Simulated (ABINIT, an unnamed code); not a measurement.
An input for ABINIT 10.8.3 (CsSnBr3 (Pm-3m)):

```
acell 3*1.0 Angstrom
rprim 
  5.784800000000 0.000000000000 0.000000000000
  0.000000000000 5.784800000000 0.000000000000
  0.000000000000 0.000000000000 5.784800000000
ntypat 3
znucl 55 50 35
natom 5
typat 1 2 3 3 3
xred 
  0.000000000000 0.000000000000 0.000000000000
  0.500000000000 0.500000000000 0.500000000000
  0.500000000000 0.000000000000 0.500000000000
  0.500000000000 0.500000000000 0.000000000000
  0.000000000000 0.500000000000 0.500000000000
pp_dirpath "pseudos"
pseudos "Cs.upf, Sn.upf, Br.upf"
ecut 32
iscf -2
irdden 1
kptopt 0
nkpt 50
kpt 
  0.00000000 0.00000000 0.00000000
  0.00000000 0.06250000 0.00000000
  0.00000000 0.12500000 0.00000000
  0.00000000 0.18750000 0.00000000
  0.00000000 0.25000000 0.00000000
  0.00000000 0.31250000 0.00000000
  0.00000000 0.37500000 0.00000000
  0.00000000 0.43750000 0.00000000
  0.00000000 0.50000000 0.00000000
  0.06250000 0.50000000 0.00000000
  0.12500000 0.50000000 0.00000000
  0.18750000 0.50000000 0.00000000
  0.25000000 0.50000000 0.00000000
  0.31250000 0.50000000 0.00000000
  0.37500000 0.50000000 0.00000000
  0.43750000 0.50000000 0.00000000
  0.50000000 0.50000000 0.00000000
  0.43750000 0.43750000 0.00000000
  0.37500000 0.37500000 0.00000000
  0.31250000 0.31250000 0.00000000
  0.25000000 0.25000000 0.00000000
  0.18750000 0.18750000 0.00000000
  0.12500000 0.12500000 0.00000000
  0.06250000 0.06250000 0.00000000
  0.00000000 0.00000000 0.00000000
  0.06250000 0.06250000 0.06250000
  0.12500000 0.12500000 0.12500000
  0.18750000 0.18750000 0.18750000
  0.25000000 0.25000000 0.25000000
  0.31250000 0.31250000 0.31250000
  0.37500000 0.37500000 0.37500000
  0.43750000 0.43750000 0.43750000
  0.50000000 0.50000000 0.50000000
  0.43750000 0.50000000 0.43750000
  0.37500000 0.50000000 0.37500000
  0.31250000 0.50000000 0.31250000
  0.25000000 0.50000000 0.25000000
  0.18750000 0.50000000 0.18750000
  0.12500000 0.50000000 0.12500000
  0.06250000 0.50000000 0.06250000
  0.00000000 0.50000000 0.00000000
  0.50000000 0.50000000 0.50000000
  0.50000000 0.50000000 0.43750000
  0.50000000 0.50000000 0.37500000
  0.50000000 0.50000000 0.31250000
  0.50000000 0.50000000 0.25000000
  0.50000000 0.50000000 0.18750000
  0.50000000 0.50000000 0.12500000
  0.50000000 0.50000000 0.06250000
  0.50000000 0.50000000 0.00000000
istwfk *1
nband 29
nbdbuf 2
tolwfr 1e-08
nstep 40
prtwf 0
prtvol 0
indata_prefix "in"
outdata_prefix "out"
tmpdata_prefix "tmp"
```

```sh
OMP_NUM_THREADS=1 mpirun -n 4 abinit run.abi > log
```

Question: Estimate wall time and host memory on 4 MPI ranks of Arm Neoverse V2, shared host.

It took 1.7 min; on shared hardware allow 51 s to 3.4 min. Peak host memory was 0.59 GiB.

[Paths, hosts, dates, memory and timing lines, banners, echoed tables and standing remarks are left out of the program output.]

[Logs are printed without paths, hosts, clocks, repeated set-up lines and the standing remarks that a program may print on its own settings, such as how far it seeks lower states.]

[Runs of the session that timed out or met a known fault of the program may be left out.]

[Hosts, paths, dates, database ids (printed as entryN), source tags and the programs' standing remarks are cut or masked in the printed files.]

[G0W0 gaps are taken among the corrected bands and points alone; a level outside them can change the order at an edge.]

[Where the unnamed code stands beside ABINIT at settings called matched, ABINIT's density can come from a denser mesh and the files from another edition; pairs whose starting gaps differed by over 0.03 eV were left out, so agreement reads better than it is.]
